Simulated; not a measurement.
# InAs (F-43m): optical mode 2, singlet against strain, fitted and tested on a withheld row

The database entry behind the starting cell differs from later determinations by our own check (about 0.4 % short), so it need not match the best structure at ambient conditions.

System: InAs (F-43m), 1 As and 1 In in the cell. From the study “InAs (F-43m): modes against uniaxial strain along [001]”.

Method: DFT LDA, scalar-relativistic, plane waves, PAW; PAW set soft_1. Settings shared by all rows: cutoff 420 eV, 12×12×12 k-mesh, Gaussian occupations. These are harmonic frequencies at zero temperature: anharmonic shifts, linewidths and thermal expansion are left out. The PAW files were made for PBE; the program adapts parts of them to the functional of the run, but their partial waves stay those of PBE, an approximation that was not tested in this session. Only the zone centre was solved, so an instability at another wavevector cannot show here. The k mesh is shifted off Γ, so the gap on the mesh misses a band edge that lies there. The shift also lowers the symmetry that the program can use, which splits degenerate modes slightly; labels are left out.

Optical modes are counted from below at rest and tracked from member to member by their patterns, and modes that stay within 0.3 cm⁻¹ of each other stand once; labels, where given, are those at rest; the edges not held and the atoms are relaxed in each cell; all runs use 12×12×12 k points and Gaussian smearing of 0.015 eV.

The table, with one value held back:

```csv
strain (%),"optical mode 2, singlet (cm⁻¹)"
-4,?
-3,214.59
-2,214.94
-1,215.16
0,215.24
1,215.16
2,214.94
3,214.56
4,214.03
```

**Question.** What optical mode 2, singlet should the row at strain = -4 % hold? Fit a suitable law to the other rows.

**Law.** A mode that keeps its pattern shifts smoothly with strain, linearly at first; a cubic holds the slope and its change. In symbols, ω = c0 + c1 x + c2 x² + c3 x³, x in %, with optical mode 2, singlet in cm⁻¹.

**Fit.** Least squares on 8 rows gives c0 = 215.235, c1 = 0.0012229, c2 = -0.073258 and c3 = -6.0606e-4.

```csv
strain (%),computed,fit,computed − fit
-3,214.59,214.588,0.002
-2,214.94,214.944,-0.004
-1,215.16,215.161,-0.001
0,215.24,215.235,0.005
1,215.16,215.162,-0.002
2,214.94,214.940,0.000
3,214.56,214.563,-0.003
4,214.03,214.029,0.001
```

At zero strain the mode shifts by 0.00122 cm⁻¹, or 5.7e-4 %, for each percent of strain.

**Prediction.** At strain = -4 % the law predicts 214.097 cm⁻¹. The computed value is 214.09 cm⁻¹, within one unit of its last digit of the prediction. The row lies beyond the fitted rows, so this is an extrapolation. The miss is of the size of the rounding of the printed values.

Measured cost of this study's runs, whether or not they are used above (LDA, InAs, 2 atoms, k-mesh 12×12×12, cutoff 420 eV), all on 4 threads of Arm Neoverse V1, shared host:

| run | runs | wall time |
| --- | --- | --- |
| cell relaxation | 10 | 7.9 to 52 s each |
| DFPT phonons | 9 | 40 s to 1.8 min each |

[Logs are printed without paths, hosts, clocks, repeated set-up lines and the standing remarks that a program may print on its own settings, such as how far it seeks lower states.]

[Hosts, paths, dates, database ids (printed as entryN), source tags and the programs' standing remarks are cut or masked in the printed files.]
